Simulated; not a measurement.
# HfS2 (P-3m1): the PBE gap against the wavefunction cutoff

How far can the wavefunction cutoff be lowered for the gap of HfS2 (P-3m1)?

Program: an electronic-structure code. Level of theory: DFT, PBE, plane waves, PAW; PAW set soft_1. Results are calculated unless marked as measured.

This is a report of a sequence of runs, with most program output left out.

## (1) The starting structure

The structure is trigonal, space group P-3m1 (No. 164). Conventional cell: a = 3.635 Å, b = 3.635 Å, c = 5.850 Å, α = 90.00°, β = 90.00°, γ = 120.00°. Hf has 6 S at 2.55 Å nearest. Nearest to S lie 3 Hf at 2.55 Å. Farther neighbours and most contacts between anions are not listed.

As a file:

```cif
data_structure
_symmetry_space_group_name_H-M 'P-3m1'
_symmetry_Int_Tables_number 164
_cell_length_a 3.6350
_cell_length_b 3.6350
_cell_length_c 5.8500
_cell_angle_alpha 90.000
_cell_angle_beta 90.000
_cell_angle_gamma 120.000
_cell_volume 66.94
loop_
_atom_site_label
_atom_site_type_symbol
_atom_site_symmetry_multiplicity
_atom_site_Wyckoff_symbol
_atom_site_fract_x
_atom_site_fract_y
_atom_site_fract_z
_atom_site_occupancy
Hf1 Hf 1 a 0.00000 0.00000 0.00000 1
S1 S 2 d 0.66667 0.33333 0.75306 1
```

Geometry: measured lattice cell, ions relaxed with PBE; the structure entry is the Materials Project's. The runs that relaxed it are not among those shown. Spin-orbit coupling is left out unless a step names it.

## (2) Wavefunction cutoff: 190 eV

Input file input.yaml:

```yaml
crystal:
  lattice:
    - [3.635, 0.0, 0.0]
    - [-1.8175, 3.148002, 0.0]
    - [0.0, 0.0, 5.85]
  atoms:
    - { symbol: Hf, position: [0.0, 0.0, 0.0] }
    - { symbol: S, position: [0.6666666667, 0.3333333333, 0.753059903] }
    - { symbol: S, position: [0.3333333333, 0.6666666667, 0.246940097] }
kpoints:
  mp_grid: { grid: [12, 12, 4] }
  band_path:
    path:
      - [0.0, 0.0, 0.0]
      - [0.50000002, -3.0e-08, 0.0]
      - [0.33333335, 0.33333329, 0.0]
      - [0.0, 0.0, 0.5]
      - [0.50000002, -3.0e-08, 0.5]
      - [0.33333335, 0.33333329, 0.5]
      - [0.033333335, 0.033333329, 0.0]
      - [0.0, 0.25, 0.25]
    npoints: 1
hamiltonian:
  xc: pbe
  pseudopotentials: { kind: paw, paw: { folder: soft_1 } }
scf:
  occupations: { method: fermi_dirac, width: 0.02 }
  n_extra_bands: 5
  max_iter: 80
output:
  eigenvalues: true
basis:
  ecutwfc: 190.0
```

The run is started by

```bash
$ dft run input.yaml --threads 3 --pin off --max-ram 92160MiB --backend cuda --events-out ev --progress --plain --runs-dir out --devices 1 --max-vram 13GiB
```

The job ended after 11 s (1 × NVIDIA H100 80GB HBM3 (shared by 6 runs) with 3 threads of AMD EPYC 7R13 (Zen 3), shared host; peak memory 0.89 GiB).

Numbers from this step:

```
gap                  : 0.9401 eV
valence top at       : k = (0.033, 0.033, 0.000)
conduction bottom at : L
least direct gap     : 1.789 eV
```

The gap is indirect, with the least direct gap 0.85 eV higher.

## (3) Wavefunction cutoff: 290 eV

input.yaml, as its differences from that of step 2:

```diff
@@ -26,3 +26,3 @@
 scf:
-  occupations: { method: fermi_dirac, width: 0.02 }
+  occupations: { method: fixed }
   n_extra_bands: 5
@@ -31,3 +31,7 @@
   eigenvalues: true
+  write_density: true
+  write_potential: true
+  elf: true
+  volumetric_format: npy
 basis:
-  ecutwfc: 190.0
+  ecutwfc: 290.0
```

The job ended after 14 s (1 × NVIDIA H100 80GB HBM3 (shared by 6 runs) with 3 threads; peak memory 0.9 GiB).

This step gave:

```yaml
gap: 0.9618 eV
valence_top_at: k = (0.033, 0.033, 0.000)
conduction_bottom_at: L
least_direct_gap: 1.864 eV
```

The gap is 0.962 eV, +0.022 eV from the run before at this level.

## (4) Wavefunction cutoff: 420 eV (the default)

input.yaml, the sections that differ from step 3:

```yaml
kpoints:
  mp_grid: { grid: [12, 12, 4] }
  band_path:
    path:
      - [[0.0, 0.0, 0.0], [0.50000002, -3.0e-08, 0.0], [0.33333335, 0.33333329, 0.0], [0.0, 0.0, 0.0], [0.0, 0.0, 0.5], [0.50000002, -3.0e-08, 0.5], [0.33333335, 0.33333329, 0.5], [0.0, 0.0, 0.5]]
      - [[0.50000002, -3.0e-08, 0.5], [0.50000002, -3.0e-08, 0.0]]
      - [[0.33333335, 0.33333329, 0.5], [0.33333335, 0.33333329, 0.0]]
    npoints: 10
scf:
  occupations: { method: fermi_dirac, width: 0.02 }
  n_extra_bands: 5
# crystal, hamiltonian, output: as in step 3
# basis: removed
```

Wall time 6.4 s (1 × NVIDIA H100 80GB HBM3 (shared by 6 runs) with 3 threads); peak memory 0.93 GiB; 9.9 s of CPU time.

Numbers from this step:

| Item | Value |
| --- | --- |
| gap | 0.9891 eV |
| valence top at | k = (0.033, 0.033, 0.000) |
| conduction bottom at | L |
| least direct gap | 1.881 eV |

The gap is 0.989 eV, +0.027 eV from the run before at this level.

## (5) Wavefunction cutoff: 630 eV

input.yaml, the sections that differ from step 4:

```yaml
kpoints:
  mp_grid: { grid: [12, 12, 4] }
  band_path:
    path:
      - [0.0, 0.0, 0.0]
      - [0.50000002, -3.0e-08, 0.0]
      - [0.33333335, 0.33333329, 0.0]
      - [0.0, 0.0, 0.5]
      - [0.50000002, -3.0e-08, 0.5]
      - [0.33333335, 0.33333329, 0.5]
      - [0.033333335, 0.033333329, 0.0]
      - [0.0, 0.25, 0.25]
    npoints: 1
scf:
  occupations: { method: fixed }
  n_extra_bands: 5
  max_iter: 80
output:
  eigenvalues: true
basis:
  ecutwfc: 630.0
# crystal, hamiltonian: as in step 4
```

Elapsed: 12 s, on 1 × NVIDIA H100 80GB HBM3 (shared by 6 runs) with 3 threads; peak memory 0.91 GiB; 6.8 s of CPU time.

Numbers from this step:

| Quantity | Value |
| --- | --- |
| gap | 0.9894 eV |
| valence top at | k = (0.033, 0.033, 0.000) |
| conduction bottom at | L |
| least direct gap | 1.881 eV |

The gap is 0.989 eV, as in the run before at this level.

## (6) The series

Differences are against the last row; a negative gap means that bands overlap, and a run with a band path holds that path's time. Times are wall times on 1 × NVIDIA H100 80GB HBM3 (shared by 6 runs) with 3 threads of AMD EPYC 7R13 (Zen 3), shared host, good to a factor of about two.

| wavefunction cutoff | gap (eV) | direct gap (eV) | gap error (eV) | energy error (meV/atom) | irreducible k | time |
| --- | --- | --- | --- | --- | --- | --- |
| 190 eV | 0.940 | 1.789 | −0.049 | +2482.6 | 69 | 11 s |
| 290 eV | 0.962 | 1.864 | −0.028 | +72.1 | 69 | 14 s |
| 420 eV | 0.989 | 1.881 | −0.0003 | +0.8 | 69 | 6.4 s |
| 630 eV | 0.989 | 1.881 | +0.000 | +0.0 | 69 | 12 s |

## (7) Summary of results

```yaml
190_ev: 0.940 eV
290_ev: 0.962 eV
420_ev: 0.989 eV
630_ev: 0.989 eV
```

What this shows: The gap holds to 0.02 eV from 420 eV on. At 190 eV the gap is off by −0.049 eV and the energy by +2483 meV/atom.

[Paths, hosts, dates, memory and timing lines, banners, echoed tables and standing remarks are left out of the program output.]

[Logs are printed without paths, hosts, clocks, repeated set-up lines and the standing remarks that a program may print on its own settings, such as how far it seeks lower states.]

[Runs of the session that timed out or met a known fault of the program may be left out.]

[Cells called generated may have been cut or substituted from an entry of the Crystallography Open Database or the Materials Project.]

[Hosts, paths, dates, database ids (printed as entryN), source tags and the programs' standing remarks are cut or masked in the printed files.]
